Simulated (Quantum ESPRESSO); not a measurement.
# BeS (F-43m): phonons against volume, part 5 of 8

Wanted: mode Grüneisen parameters of BeS and a free-energy fit over volumes.

Measurements to reproduce:
- heat capacity C_P per formula unit 34.2 J/mol/K and bulk modulus 105 GPa near room temperature (given in “High-Throughput Prediction of Finite-Temperature Properties using the Quasi-Harmonic Approximation”, 2016, arXiv:1603.06924)

Quantum ESPRESSO 7.5; DFT PBE, scalar-relativistic, plane waves, GBRV ultrasoft pseudopotentials.

So far. Step 4 (Ground state at this cell): On a basis chosen for the relaxed cell the pressure is 0.0060 GPa, small enough for phonons. Step 5 (Zone-centre response): The Born charges sum to zero within 0.0025 e; the rest is removed before use. Acoustic frequencies in this log differ from zero by the error of the sum rule, which ph.x does not impose.

The database entry behind the starting cell differs from later determinations by our own check (0.1 to 0.3 % short, probably kX units), so it need not match the best structure at ambient conditions.

### 6. Forces on a displaced cell

One atom (for the harmonic constants) or a pair of atoms (for the cubic ones) is moved by a few hundredths of an ångström; the forces on all atoms give a column of force constants. The threshold is tight because the forces are small.

System of this step: BeS. Symmetry: Cm, No. 8, monoclinic system. Conventional cell: a = 11.946 Å, b = 6.897 Å, c = 6.897 Å, α = 90.00°, β = 125.26°, γ = 90.00°. Be has 4 S at 2.11 to 2.13 Å nearest. Be has 4 S at 2.10 to 2.11 Å nearest. Nearest to Be lie 4 S at 2.11 Å. Be has 4 S at 2.11 Å nearest. Farther neighbours and most contacts between anions are not listed.

File disp-00002.in:

```
 &control
    calculation='scf',
    prefix='x',
    outdir='./tmp',
    pseudo_dir='./pseudo',
    tprnfor=.true.,
    disk_io='none',
 /
 &system
    ibrav=0,
    nat=16,
    ntyp=2,
    ecutwfc=45.0,
    ecutrho=270.0,
    occupations='fixed',
    nbnd=42,
 /
 &electrons
    conv_thr=1.0d-11,
    mixing_beta=0.7,
    electron_maxstep=100,
 /
ATOMIC_SPECIES
 Be      9.0122  Be.upf
 S      32.0600  S.upf
CELL_PARAMETERS angstrom
     0.000000000    4.877093784    4.877093784
     4.877093784    0.000000000    4.877093784
     4.877093784    4.877093784    0.000000000
ATOMIC_POSITIONS crystal
 Be     0.000000000   0.000000000   0.000000000
 Be     0.500000000   0.000000000   0.000000000
 Be     0.000000000   0.500000000   0.000000000
 Be     0.500000000   0.500000000   0.000000000
 Be     0.000000000   0.000000000   0.500000000
 Be     0.500000000   0.000000000   0.500000000
 Be     0.000000000   0.500000000   0.500000000
 Be     0.500000000   0.500000000   0.500000000
 S      0.127899705   0.125000000   0.125000000
 S      0.625000000   0.125000000   0.125000000
 S      0.125000000   0.625000000   0.125000000
 S      0.625000000   0.625000000   0.125000000
 S      0.125000000   0.125000000   0.625000000
 S      0.625000000   0.125000000   0.625000000
 S      0.125000000   0.625000000   0.625000000
 S      0.625000000   0.625000000   0.625000000
K_POINTS automatic
 3 3 3 0 0 0
```

Started as:

```sh
OMP_NUM_THREADS=1 mpirun -n 2 pw.x -nk 2 -in disp-00002.in > disp-00002.out
```

What it wrote:

```text
[banner, memory and clock lines left out]
Program PWSCF v.7.5

     Message from routine setup:
     using ibrav=0 with symmetry is DISCOURAGED, use correct ibrav instead

     G-vector sticks info

     bravais-lattice index     =            0
     lattice parameter (alat)  =      13.0339  a.u.
     unit-cell volume          =    1565.7049 (a.u.)^3
     number of atoms/cell      =           16
     number of atomic types    =            2
     number of electrons       =        80.00
     number of Kohn-Sham states=           42
     kinetic-energy cutoff     =      45.0000  Ry
     charge density cutoff     =     270.0000  Ry
     scf convergence threshold =      1.0E-11
     mixing beta               =       0.7000
     number of iterations used =            8  plain     mixing
     Exchange-correlation=  SLA  PW   PBX  PBC
                           (   1   4   3   4   0   0   0)

     celldm(1)=  13.033918  celldm(2)=   0.000000  celldm(3)=   0.000000
     celldm(4)=   0.000000  celldm(5)=   0.000000  celldm(6)=   0.000000

     crystal axes: (cart. coord. in units of alat)
               a(1) = (   0.000000   0.707107   0.707107 )
               a(2) = (   0.707107   0.000000   0.707107 )
               a(3) = (   0.707107   0.707107   0.000000 )

     reciprocal axes: (cart. coord. in units 2 pi/alat)
               b(1) = ( -0.707107  0.707107  0.707107 )
               b(2) = (  0.707107 -0.707107  0.707107 )
               b(3) = (  0.707107  0.707107 -0.707107 )

     PseudoPot. # 1 for Be read from file:
     ./pseudo/Be.upf
     Pseudo is Ultrasoft, Zval =  4.0
     Using radial grid of  769 points,  6 beta functions with:
                l(1) =   0
                l(2) =   0
                l(3) =   0
                l(4) =   1
                l(5) =   1
                l(6) =   2
     Q(r) pseudized with 10 coefficients,  rinner =    1.000   1.000   1.000
                                                       1.000   1.000

     PseudoPot. # 2 for S  read from file:
     ./pseudo/S.upf
     Pseudo is Ultrasoft + core correction, Zval =  6.0
     Using radial grid of  907 points,  6 beta functions with:
                l(1) =   0
                l(2) =   0
                l(3) =   1
                l(4) =   1
                l(5) =   2
                l(6) =   2
     Q(r) pseudized with  8 coefficients,  rinner =    1.300   1.300   1.300
                                                       1.300   1.300

     atomic species   valence    mass     pseudopotential
     Be                4.00     9.01220     Be( 1.00)
     S                 6.00    32.06000     S ( 1.00)

      2 Sym. Ops. (no inversion) found

   Cartesian axes

     site n.     atom                  positions (alat units)
         1        Be     tau(   1) = (   0.0000000   0.0000000   0.0000000  )
         2        Be     tau(   2) = (   0.0000000   0.3535534   0.3535534  )
         3        Be     tau(   3) = (   0.3535534   0.0000000   0.3535534  )
         4        Be     tau(   4) = (   0.3535534   0.3535534   0.7071068  )
         5        Be     tau(   5) = (   0.3535534   0.3535534   0.0000000  )
         6        Be     tau(   6) = (   0.3535534   0.7071068   0.3535534  )
         7        Be     tau(   7) = (   0.7071068   0.3535534   0.3535534  )
         8        Be     tau(   8) = (   0.7071068   0.7071068   0.7071068  )
         9        S      tau(   9) = (   0.1767767   0.1788271   0.1788271  )
        10        S      tau(  10) = (   0.1767767   0.5303301   0.5303301  )
        11        S      tau(  11) = (   0.5303301   0.1767767   0.5303301  )
        12        S      tau(  12) = (   0.5303301   0.5303301   0.8838835  )
        13        S      tau(  13) = (   0.5303301   0.5303301   0.1767767  )
        14        S      tau(  14) = (   0.5303301   0.8838835   0.5303301  )
        15        S      tau(  15) = (   0.8838835   0.5303301   0.5303301  )
        16        S      tau(  16) = (   0.8838835   0.8838835   0.8838835  )

     number of k points=    10
                       cart. coord. in units 2pi/alat
        k(    1) = (   0.0000000   0.0000000   0.0000000), wk =   0.0740741
        k(    2) = (   0.2357023   0.2357023  -0.2357023), wk =   0.2962963
        k(    3) = (   0.4714045   0.0000000  -0.0000000), wk =   0.1481481
        k(    4) = (  -0.0000000  -0.4714045   0.4714045), wk =   0.1481481
        k(    5) = (  -0.2357023   0.2357023   0.2357023), wk =   0.1481481
        k(    6) = (   0.2357023   0.2357023   0.2357023), wk =   0.1481481
        k(    7) = (  -0.0000000   0.4714045   0.0000000), wk =   0.2962963
        k(    8) = (  -0.0000000  -0.4714045  -0.4714045), wk =   0.1481481
        k(    9) = (  -0.4714045  -0.0000000  -0.4714045), wk =   0.2962963
        k(   10) = (   0.4714045   0.0000000  -0.4714045), wk =   0.2962963

     Dense  grid:   117037 G-vectors     FFT dimensions: (  72,  72,  72)

     Smooth grid:    64023 G-vectors     FFT dimensions: (  60,  60,  60)

     Initial potential from superposition of free atoms

     starting charge      79.9985, renormalised to      80.0000
     Starting wfcs are   72 randomized atomic wfcs

     per-process dynamical memory:   125.0 Mb

     Self-consistent Calculation

     iteration #  1     ecut=    45.00 Ry     beta= 0.70
     Davidson diagonalization with overlap
     ethr =  1.00E-02,  avg # of iterations =  3.0

     Threshold (ethr) on eigenvalues was too large:
     Diagonalizing with lowered threshold

     Davidson diagonalization with overlap
     ethr =  4.23E-04,  avg # of iterations =  2.0

     total energy              =    -419.97279150 Ry
     estimated scf accuracy    <       0.34639794 Ry

     iteration #  2     ecut=    45.00 Ry     beta= 0.70
     Davidson diagonalization with overlap
     ethr =  4.33E-04,  avg # of iterations =  2.0

     total energy              =    -420.01157296 Ry
     estimated scf accuracy    <       0.02432015 Ry

     iteration #  3     ecut=    45.00 Ry     beta= 0.70
     Davidson diagonalization with overlap
     ethr =  3.04E-05,  avg # of iterations =  4.9

     total energy              =    -420.01440743 Ry
     estimated scf accuracy    <       0.00113724 Ry

     iteration #  4     ecut=    45.00 Ry     beta= 0.70
     Davidson diagonalization with overlap
     ethr =  1.42E-06,  avg # of iterations =  3.4

     total energy              =    -420.01472614 Ry
     estimated scf accuracy    <       0.00031062 Ry

     iteration #  5     ecut=    45.00 Ry     beta= 0.70
     Davidson diagonalization with overlap
     ethr =  3.88E-07,  avg # of iterations =  3.8

     total energy              =    -420.01480923 Ry
     estimated scf accuracy    <       0.00001335 Ry

     iteration #  6     ecut=    45.00 Ry     beta= 0.70
     Davidson diagonalization with overlap
     ethr =  1.67E-08,  avg # of iterations =  6.8

     total energy              =    -420.01479769 Ry
     estimated scf accuracy    <       0.00010234 Ry

     iteration #  7     ecut=    45.00 Ry     beta= 0.70
     Davidson diagonalization with overlap
     ethr =  1.67E-08,  avg # of iterations =  3.0

     total energy              =    -420.01480748 Ry
     estimated scf accuracy    <       0.00000359 Ry

     iteration #  8     ecut=    45.00 Ry     beta= 0.70
     Davidson diagonalization with overlap
     ethr =  4.49E-09,  avg # of iterations =  4.0

     total energy              =    -420.01480916 Ry
     estimated scf accuracy    <       0.00000367 Ry

     iteration #  9     ecut=    45.00 Ry     beta= 0.70
     Davidson diagonalization with overlap
     ethr =  4.49E-09,  avg # of iterations =  2.0

     total energy              =    -420.01480958 Ry
     estimated scf accuracy    <       0.00000016 Ry

     iteration # 10     ecut=    45.00 Ry     beta= 0.70
     Davidson diagonalization with overlap
     ethr =  2.03E-10,  avg # of iterations =  4.8

     total energy              =    -420.01480963 Ry
     estimated scf accuracy    <       0.00000003 Ry

     iteration # 11     ecut=    45.00 Ry     beta= 0.70
     Davidson diagonalization with overlap
     ethr =  3.53E-11,  avg # of iterations =  4.4

     total energy              =    -420.01480964 Ry
     estimated scf accuracy    <          7.4E-09 Ry

     iteration # 12     ecut=    45.00 Ry     beta= 0.70
     Davidson diagonalization with overlap
     ethr =  9.26E-12,  avg # of iterations =  2.7

     total energy              =    -420.01480965 Ry
     estimated scf accuracy    <          1.5E-11 Ry

     iteration # 13     ecut=    45.00 Ry     beta= 0.70
     Davidson diagonalization with overlap
     ethr =  1.00E-13,  avg # of iterations =  7.0

     total energy              =    -420.01480965 Ry
     estimated scf accuracy    <          4.2E-11 Ry

     iteration # 14     ecut=    45.00 Ry     beta= 0.70
     Davidson diagonalization with overlap
     ethr =  1.00E-13,  avg # of iterations =  1.7

     End of self-consistent calculation

          k = 0.0000 0.0000 0.0000 (  7943 PWs)   bands (ev):

   -93.5560 -93.5360 -93.5358 -93.5358 -93.5356 -93.5355 -93.5351 -93.5149
    -8.2604  -6.6980  -6.6977  -6.6976  -6.6974  -6.1720  -6.1719  -6.1718
    -0.3625  -0.3591  -0.3590  -0.3555   0.3845   0.3885   0.3922   2.7268
     2.7340   2.7348   2.7348   2.7355   2.7427   4.2879   4.3018   4.3062
     4.3063   4.3065   4.3066   4.3112   4.3249   5.3084   5.3166   5.3252
     8.4649   8.4651

          k = 0.2357 0.2357-0.2357 (  7997 PWs)   bands (ev):

   -93.5560 -93.5360 -93.5358 -93.5358 -93.5356 -93.5355 -93.5351 -93.5149
    -7.9573  -7.2038  -6.5929  -6.5895  -6.5862  -6.3338  -6.3301  -6.3263
     0.0752   0.0805   0.0857   0.7091   0.7153   0.7214   0.8398   2.1774
     2.1862   2.1949   3.0420   3.0472   3.0521   3.2136   3.2220   3.2305
     3.4602   3.8048   3.8102   3.8159   4.5003   4.5146   4.9927   5.0066
     9.4086   9.4116

          k = 0.4714 0.0000-0.0000 (  7996 PWs)   bands (ev):

   -93.5560 -93.5360 -93.5359 -93.5358 -93.5356 -93.5355 -93.5351 -93.5149
    -7.8564  -6.8521  -6.7710  -6.7636  -6.7636  -6.7561  -6.1333  -6.1332
     0.4503   0.4594   0.4594   0.4683   0.8010   0.8010   1.5218   1.9731
     1.9734   2.2024   2.2025   2.9420   2.9559   2.9560   2.9694   3.2007
     3.2012   3.7975   4.2391   4.2472   4.2479   4.2554   4.4120   4.4121
     9.1819  10.3077

          k =-0.0000-0.4714 0.4714 (  7974 PWs)   bands (ev):

   -93.5560 -93.5360 -93.5358 -93.5358 -93.5356 -93.5355 -93.5351 -93.5149
[...]
10.4685  10.4694

          k =-0.2357 0.2357 0.2357 (  7997 PWs)   bands (ev):

[...]
9.4116   9.4130

          k = 0.2357 0.2357 0.2357 (  7997 PWs)   bands (ev):

[...]
9.4083   9.4097

          k =-0.0000 0.4714 0.0000 (  7996 PWs)   bands (ev):

[...]
9.1820  10.3077

          k =-0.0000-0.4714-0.4714 (  7974 PWs)   bands (ev):

[...]
10.4688  10.4695

          k =-0.4714-0.0000-0.4714 (  7974 PWs)   bands (ev):

[...]
0.5438   0.5488   0.8279   1.0025   1.0105   1.3029   1.6913   1.6999
     1.9447   1.9502   2.2486   2.3862   2.3957   2.9843   2.9893   3.4515
     3.4614   3.4849   3.5538   3.8596   3.8737   3.8971   3.9043   4.8717
    10.4644  10.4705

          k = 0.4714 0.0000-0.4714 (  7974 PWs)   bands (ev):

   -93.5560 -93.5360 -93.5358 -93.5358 -93.5356 -93.5355 -93.5351 -93.5149
    -7.4966  -7.2492  -7.2404  -6.6521  -6.6468  -6.2842  -6.2822  -6.2803
     0.5475   0.5523   0.8233   1.0076   1.0157   1.3012   1.6889   1.6978
     1.9377   1.9432   2.2424   2.3876   2.3972   2.9876   2.9928   3.4433
     3.4532   3.4928   3.5518   3.8683   3.8806   3.8915   3.8993   4.8831
    10.4668  10.4735

     highest occupied, lowest unoccupied level (ev):     5.3252    8.4649

!    total energy              =    -420.01480965 Ry
     estimated scf accuracy    <          3.5E-12 Ry

     The total energy is the sum of the following terms:
     one-electron contribution =    -135.40592843 Ry
     hartree contribution      =      64.27996105 Ry
     xc contribution           =    -108.53065049 Ry
     ewald contribution        =    -240.35819177 Ry

     convergence has been achieved in  14 iterations

     Forces acting on atoms (cartesian axes, Ry/au):

     atom    1 type  1   force =     0.00123716    0.00171297    0.00171297
     atom    2 type  1   force =    -0.00141593    0.00186073    0.00186073
     atom    3 type  1   force =    -0.00001359    0.00046669    0.00045647
     atom    4 type  1   force =    -0.00000073   -0.00001953   -0.00001987
     atom    5 type  1   force =    -0.00001359    0.00045647    0.00046669
     atom    6 type  1   force =    -0.00000073   -0.00001987   -0.00001953
     atom    7 type  1   force =    -0.00001361   -0.00000586   -0.00000586
     atom    8 type  1   force =     0.00001443   -0.00000549   -0.00000549
     atom    9 type  2   force =     0.00019729   -0.00633032   -0.00633032
     atom   10 type  2   force =    -0.00000381    0.00115537    0.00115537
     atom   11 type  2   force =     0.00061643   -0.00014400    0.00054314
     atom   12 type  2   force =    -0.00060998    0.00054050   -0.00014287
     atom   13 type  2   force =     0.00061643    0.00054314   -0.00014400
     atom   14 type  2   force =    -0.00060998   -0.00014287    0.00054050
     atom   15 type  2   force =     0.00000029   -0.00007140   -0.00007140
     atom   16 type  2   force =    -0.00000009    0.00000346    0.00000346

     Total force =     0.010139     Total SCF correction =     0.000000
     Message from routine punch:
     Nothing written, as per user request (disk_io='none')
```

The job ended after 95 s (2 MPI ranks of Arm Neoverse V1, shared host; 3.2 min of CPU time).

This step gave:

| Item | Value |
| --- | --- |
| gap on the k-mesh | 3.140 eV |

Force by atom:

```csv
atom,x (eV/Å),y (eV/Å),z (eV/Å),size
Be1,0.032,0.044,0.044,0.070
Be2,-0.036,0.048,0.048,0.077
Be3,0.000,0.012,0.012,0.017
Be4,0.000,-0.001,-0.001,0.001
Be5,0.000,0.012,0.012,0.017
Be6,0.000,-0.001,-0.001,0.001
Be7,0.000,0.000,0.000,0.000
Be8,0.000,0.000,0.000,0.000
S9,0.005,-0.163,-0.163,0.230
S10,0.000,0.030,0.030,0.042
S11,0.016,-0.004,0.014,0.021
S12,-0.016,0.014,-0.004,0.021
S13,0.016,0.014,-0.004,0.021
S14,-0.016,-0.004,0.014,0.021
S15,0.000,-0.002,-0.002,0.003
S16,0.000,0.000,0.000,0.000
```

At this level the gap is 3.14 eV on the k-mesh of the self-consistent run, which can miss the band edges.

### 7. A displaced supercell

One atom (for the harmonic constants) or a pair of atoms (for the cubic ones) is moved by a few hundredths of an ångström; the forces on all atoms give a column of force constants. The threshold is tight because the forces are small.

disp-00001.in, as its differences from disp-00002.in of step 6:

```diff
@@ -30,3 +30,3 @@
 ATOMIC_POSITIONS crystal
- Be     0.000000000   0.000000000   0.000000000
+ Be     0.002899705   0.000000000   0.000000000
  Be     0.500000000   0.000000000   0.000000000
@@ -38,3 +38,3 @@
  Be     0.500000000   0.500000000   0.500000000
- S      0.127899705   0.125000000   0.125000000
+ S      0.125000000   0.125000000   0.125000000
  S      0.625000000   0.125000000   0.125000000
```

Started as:

```sh
OMP_NUM_THREADS=1 mpirun -n 2 pw.x -nk 2 -in disp-00001.in > disp-00001.out
```

What it wrote:

```text
[banner, memory and clock lines left out]
Program PWSCF v.7.5

     Message from routine setup:
     using ibrav=0 with symmetry is DISCOURAGED, use correct ibrav instead

     G-vector sticks info

     bravais-lattice index     =            0
     lattice parameter (alat)  =      13.0339  a.u.
     unit-cell volume          =    1565.7049 (a.u.)^3
     number of atoms/cell      =           16
     number of atomic types    =            2
     number of electrons       =        80.00
[...]
atom    1 type  1   force =    -0.00021724   -0.00502696   -0.00502696
     atom    2 type  1   force =     0.00000407    0.00079377    0.00079377
     atom    3 type  1   force =     0.00038519   -0.00055382    0.00041119
[...]
atom   15 type  2   force =    -0.00001378   -0.00000694   -0.00000694
     atom   16 type  2   force =     0.00001431   -0.00000682   -0.00000682

     Total force =     0.008457     Total SCF correction =     0.000001
     Message from routine punch:
     Nothing written, as per user request (disk_io='none')
[key lines of the parts left out:]
!    total energy              =    -420.01484460 Ry
convergence has been achieved in  14 iterations
```

The job ended after 98 s (2 MPI ranks; 3.3 min of CPU time).

(Continued in part 6 of 8.)

[Logs are printed without paths, hosts, clocks, repeated set-up lines and the standing remarks that a program may print on its own settings, such as how far it seeks lower states.]

[Hosts, paths, dates, database ids (printed as entryN), source tags and the programs' standing remarks are cut or masked in the printed files.]

[A step with changed settings may run another functional than the one named; its input shows which.]

[Of the runs on displaced cells, only some may be shown.]
